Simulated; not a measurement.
## Mg_Ga in GaN (F-43m), charge −1

How does the lattice of GaN (F-43m) respond to Mg_Ga at charge −1, and which states lie at the filling edge? The model is a cell of 54 host atoms with 1 Ga taken out and 1 Mg put in.

Program: an electronic-structure code. Level of theory: plane-wave PAW DFT, r2SCAN and HSE06; relaxation and single points of a defect supercell at fixed charge in a uniform background. Results are calculated unless marked as measured.

Report form: the programs' logs are mostly left out.

**1. The structure**

The cell holds 54 atoms: 26 Ga, 27 N and 1 Mg. Its edges and angles: a = 9.542 Å, b = 9.542 Å, c = 9.542 Å, α = 60.0°, β = 60.0°, γ = 60.0°. It derives from GaN (space group F-43m). Nearest the centre at fractional (0.333, 0.667, 0.667): Mg35 at 0.00 Å, N36 at 1.95 Å, N34 at 1.95 Å, N30 at 1.95 Å, N18 at 1.95 Å, Ga5 at 3.18 Å, Ga13 at 3.18 Å, Ga17 at 3.18 Å. The cell carries charge −1.

Structure file:

```xyz
54
Lattice="0.0000 6.7473 6.7473 6.7473 0.0000 6.7473 6.7473 6.7473 0.0000" Properties=species:S:1:pos:R:3 pbc="T T T"
Ga    0.0000    0.0000    0.0000
N     1.1245    1.1245    1.1245
Ga    2.2491    2.2491    0.0000
N     3.3736    3.3736    1.1245
Ga    4.4982    4.4982    0.0000
N     5.6227    5.6227    1.1245
Ga    2.2491    0.0000    2.2491
N     3.3736    1.1245    3.3736
Ga    4.4981    2.2491    2.2491
N     5.6228    3.3736    3.3736
Ga    6.7473    4.4982    2.2491
N     7.8719    5.6227    3.3736
Ga    4.4982    0.0000    4.4982
N     5.6227    1.1245    5.6227
Ga    6.7473    2.2491    4.4982
N     7.8719    3.3736    5.6227
Ga    8.9964    4.4982    4.4982
N    10.1209    5.6227    5.6227
Ga    0.0000    2.2491    2.2491
N     1.1245    3.3736    3.3736
Ga    2.2491    4.4981    2.2491
N     3.3736    5.6228    3.3736
Ga    4.4982    6.7473    2.2491
N     5.6227    7.8719    3.3736
Ga    2.2491    2.2491    4.4981
N     3.3736    3.3736    5.6228
Ga    4.4981    4.4981    4.4981
N     5.6228    5.6228    5.6228
Ga    6.7473    6.7473    4.4981
N     7.8719    7.8719    5.6228
Ga    4.4982    2.2491    6.7473
N     5.6227    3.3736    7.8719
Ga    6.7473    4.4981    6.7473
N     7.8719    5.6228    7.8719
Mg    8.9964    6.7473    6.7473
N    10.1209    7.8719    7.8719
Ga    0.0000    4.4982    4.4982
N     1.1245    5.6227    5.6227
Ga    2.2491    6.7473    4.4982
N     3.3736    7.8719    5.6227
Ga    4.4982    8.9964    4.4982
N     5.6227   10.1209    5.6227
Ga    2.2491    4.4982    6.7473
N     3.3736    5.6227    7.8719
Ga    4.4981    6.7473    6.7473
N     5.6228    7.8719    7.8719
Ga    6.7473    8.9964    6.7473
N     7.8719   10.1209    7.8719
Ga    4.4982    4.4982    8.9964
N     5.6227    5.6227   10.1209
Ga    6.7473    6.7473    8.9964
N     7.8719    7.8719   10.1209
Ga    8.9964    8.9964    8.9964
N    10.1209   10.1209   10.1209
```

Screening for the image-charge correction: ε∞ = 6.00, ε0 = 10.56, computed on the host (DFPT, PBEsol).

The cell's shortest repeat is 9.5 Å.

**2. Relaxation, r2SCAN**

Random displacements of about 0.05 Å break the site symmetry at the start, so that the relaxation can reach a distorted minimum if there is one. Forces are taken on a 2×2×2 shifted mesh. The cell holds 1 electron more than the neutral one, with a uniform background that keeps it neutral on the whole.

The input, qm1.relax/input.yaml:

```yaml
crystal:
  lattice:
    - [0.0, 2.24909695, 2.24909695]
    - [2.24909695, 0.0, 2.24909695]
    - [2.24909695, 2.24909695, 0.0]
  atoms:
    - { symbol: Ga, position: [0.0, 0.0, 0.0] }
    - { symbol: "N", position: [0.25, 0.25, 0.25] }
  supercell: [3, 3, 3]
  defects: [{ substitution: { at: 34, symbol: Mg } }]
total_charge: -1
basis:
  ecutwfc: 500
  xc_grid: 2
hamiltonian:
  xc: r2scan
  pseudopotentials: { kind: paw, paw: { folder: soft_1 } }
kpoints:
  mp_grid: { grid: [2, 2, 2], shift: [0.5, 0.5, 0.5] }
scf:
  occupations: { method: fixed }
  max_iter: 80
output:
  forces: true
  charged_corrections:
    epsilon: 6.0
    static_epsilon: 10.56
    defect_position: [0.333333, 0.666667, 0.666667]
relax:
  f_tol: 0.02
  max_steps: 60
  random_displacement: { amplitude: 0.05, seed: 9600 }
checkpoint:
  write: "../qm1.relax.run"
  compress: false
  write_wavefunctions: true
  write_every: 100000
```

The run is started by

```console
> dft run input.yaml --threads 32 --pin off --max-ram 84787MiB --backend cuda --events-out ev --progress --plain --runs-dir out --max-vram 78GiB
```

Elapsed: 6.3 s, on 1 × NVIDIA GB200 with 32 threads of Arm Neoverse V2, shared host; peak memory 2.4 GiB.

The steps of the relaxation:

| step | energy less that of the first step (eV) | largest force component (eV/Å) |
| --- | --- | --- |
| 1 | 0.0000 | 2.5956 |
| 2 | -1.2939 | 1.2642 |
| 3 | -1.7478 | 0.0476 |
| 4 | -1.7478 | 0.0474 |
| 5 | -1.7485 | 0.0016 |

The atoms that moved most (Å, from the sites as typed, ahead of the random displacement, the mean shift of all atoms taken out):

| atom | dx | dy | dz | length |
| --- | --- | --- | --- | --- |
| N30 | -0.042 | 0.043 | -0.042 | 0.074 |
| N34 | -0.042 | -0.042 | 0.042 | 0.074 |
| N18 | 0.043 | -0.042 | -0.042 | 0.074 |
| N36 | 0.042 | 0.042 | 0.042 | 0.073 |
| Ga51 | 0.007 | -0.017 | -0.007 | 0.019 |
| Ga31 | -0.007 | -0.007 | 0.017 | 0.019 |
| Ga33 | 0.007 | 0.007 | 0.017 | 0.019 |
| Ga25 | -0.017 | -0.007 | 0.007 | 0.019 |

The largest force component ends at 0.0016 eV/Å, within the tolerance of 0.02 eV/Å. The energy fell by 1.75 eV, counted from the randomly displaced start.

Neighbours of Mg35 at the end:

| atom | distance (Å) |
| --- | --- |
| N18 | 2.021 |
| N30 | 2.021 |
| N34 | 2.021 |
| N36 | 2.021 |
| Ga17 | 3.171 |
| Ga13 | 3.171 |
| Ga29 | 3.171 |
| Ga5 | 3.171 |
| Ga25 | 3.171 |
| Ga33 | 3.171 |
| Ga21 | 3.172 |
| Ga31 | 3.172 |
| Ga47 | 3.172 |
| Ga23 | 3.172 |
| Ga53 | 3.172 |
| Ga51 | 3.172 |

**3. Single point on the relaxed structure**

This run also reports how far each state near the gap is spread.

The input, qm1.semi/input.yaml:

```yaml
crystal:
  checkpoint: "../qm1.relax.run"
  host: checkpoint
total_charge: -1
basis:
  ecutwfc: 500
  xc_grid: 2
hamiltonian:
  xc: r2scan
  pseudopotentials: { kind: paw, paw: { folder: soft_1 } }
kpoints:
  mp_grid: { grid: [2, 2, 2], shift: [0.5, 0.5, 0.5] }
scf:
  occupations: { method: fermi_dirac, width: 0.01 }
  max_iter: 80
output:
  forces: true
  charged_corrections:
    epsilon: 6.0
    static_epsilon: 10.56
    defect_position: [0.333333, 0.666667, 0.666667]
  eigenvalues: true
  eigenstates: { localisation: true }
checkpoint:
  read: "../qm1.relax.run"
  write: "../qm1.semi.run"
  compress: false
  write_wavefunctions: false
  write_every: 100000
```

The job ended after 2.8 s (1 × NVIDIA GB200 with 32 threads; peak memory 1.5 GiB).

From eigenstates.tsv, first k-point; energies on the run's zero. The participation number counts the atoms that a state is spread over, of 54; bands count from 0.

| spin | band | energy (eV) | occupation | participation | largest share on | share |
| --- | --- | --- | --- | --- | --- | --- |
| both | 236 | 8.699 | 2.00 | 27.1 | N28 | 0.07 |
| both | 237 | 8.837 | 2.00 | 7.2 | N36 | 0.33 |
| both | 238 | 8.933 | 2.00 | 23.3 | N18 | 0.11 |
| both | 239 | 8.933 | 2.00 | 23.3 | N30 | 0.13 |
| both | 240 | 9.358 | 2.00 | 22.1 | N18 | 0.13 |
| both | 241 | 9.358 | 2.00 | 22.1 | N30 | 0.13 |
| both | 242 | 12.218 | 0.00 | 52.5 | N2 | 0.02 |
| both | 243 | 13.948 | 0.00 | 52.2 | Ga37 | 0.03 |
| both | 244 | 13.987 | 0.00 | 50.1 | Ga11 | 0.03 |
| both | 245 | 13.987 | 0.00 | 50.1 | Ga27 | 0.03 |
| both | 246 | 14.010 | 0.00 | 48.5 | N10 | 0.03 |

Under r2SCAN at the first k-point of a 2×2×2 shifted mesh, the highest filled state is spread over 22 of 54 atoms, and the lowest empty one, 2.86 eV above it, is spread over 53 of 54 atoms.

**4. Levels and charges at this geometry, HSE06**

Exact exchange opens the gap and lessens the self-interaction that spreads bound carriers; this run is a single point, since a relaxation would cost many times more. This run also reports how far each state near the gap is spread.

qm1.hybm/input.yaml, as its differences from qm1.semi/input.yaml of step 3:

```diff
@@ -5,6 +5,6 @@
 basis:
-  ecutwfc: 500
+  ecutwfc: 420
   xc_grid: 2
 hamiltonian:
-  xc: r2scan
+  xc: hse06
   pseudopotentials: { kind: paw, paw: { folder: soft_1 } }
@@ -24,4 +24,3 @@
 checkpoint:
-  read: "../qm1.relax.run"
-  write: "../qm1.semi.run"
+  write: "../qm1.hybm.run"
   compress: false
```

Wall time 13 s (1 × NVIDIA GB200 with 32 threads); peak memory 3.6 GiB.

Under HSE06 at a 2×2×2 shifted mesh the largest force component on this structure is 0.01 eV/Å.

Under HSE06 at the first k-point of a 2×2×2 shifted mesh, the highest filled state is spread over 25 of 54 atoms, and the lowest empty one, 3.69 eV above it, is spread over 53 of 54 atoms.

From the caveats of place-levels on the HSE06 run of this state at a 2×2×2 shifted mesh, each cut to its opening words:

- charge −1: how wide its charge is, is not read beside other atoms or cores, and a band state would take no correction
- charge −1: its alignment with the host at atomic sites is doubtful: the mean over the far sites moves by +0.1305 eV from their farther parts to their nearer, more than [...]

**5. Results**

* charge: −1
* total moment: none, the run has no spin polarisation
* energy gained in the first finished relaxation of this state as set up: 1.75 eV, from the randomly displaced start
* largest displacement from the ideal sites (r2SCAN): 0.07 Å
* neighbours of Mg35 (r2SCAN): N 2.02, N 2.02, N 2.02, N 2.02, Ga 3.17, Ga 3.17, Ga 3.17, Ga 3.17, Ga 3.17, Ga 3.17, Ga 3.17, Ga 3.17, Ga 3.17, Ga 3.17 Å
* correction by place-levels, image charge and alignment (HSE06): 0.31 eV
* move of Mg35 off its site: 0.00 Å
* highest filled state at the first k-point (r2SCAN, 2×2×2 shifted mesh): spread over 22 of 54 atoms
* lowest empty state at the first k-point (r2SCAN, 2×2×2 shifted mesh): 2.86 eV above it, spread over 53 of 54 atoms
* highest filled state at the first k-point (HSE06, 2×2×2 shifted mesh): spread over 25 of 54 atoms
* lowest empty state at the first k-point (HSE06, 2×2×2 shifted mesh): 3.69 eV above it, spread over 53 of 54 atoms

**Reading.** At charge −1 the cell relaxes by 1.75 eV from its start (a figure that depends in part on that start) in its first finished relaxation; after the last one (r2SCAN) atoms stand up to 0.07 Å from the ideal sites; at the first k-point (r2SCAN, 2×2×2 shifted mesh) the highest filled state is spread over 22 of 54 atoms and the lowest empty one lies 2.86 eV above it. place-levels (HSE06) holds charge −1 at 0 μB, and puts (0/−1) at 0.23 eV above the valence top, with a gap of 3.00 eV. The energy fell by 1.748 eV from the randomly displaced start; against the sites as typed, N30 ends farthest off, by 0.07 Å, once the mean shift is taken out. What this leaves open (r2SCAN results): r2SCAN makes the gap too small and tends to spread out bound carriers.

[Logs are printed without paths, hosts, clocks, repeated set-up lines and the standing remarks that a program may print on its own settings, such as how far it seeks lower states.]

[Hosts, paths, dates, database ids (printed as entryN), source tags and the programs' standing remarks are cut or masked in the printed files.]

[A defect's name tells the site on which it was built; relaxed atoms can leave that site.]

[For some hosts the program warned that the k-mesh of the response run may be too coarse for force constants and the static dielectric constant; such warnings are not shown here.]
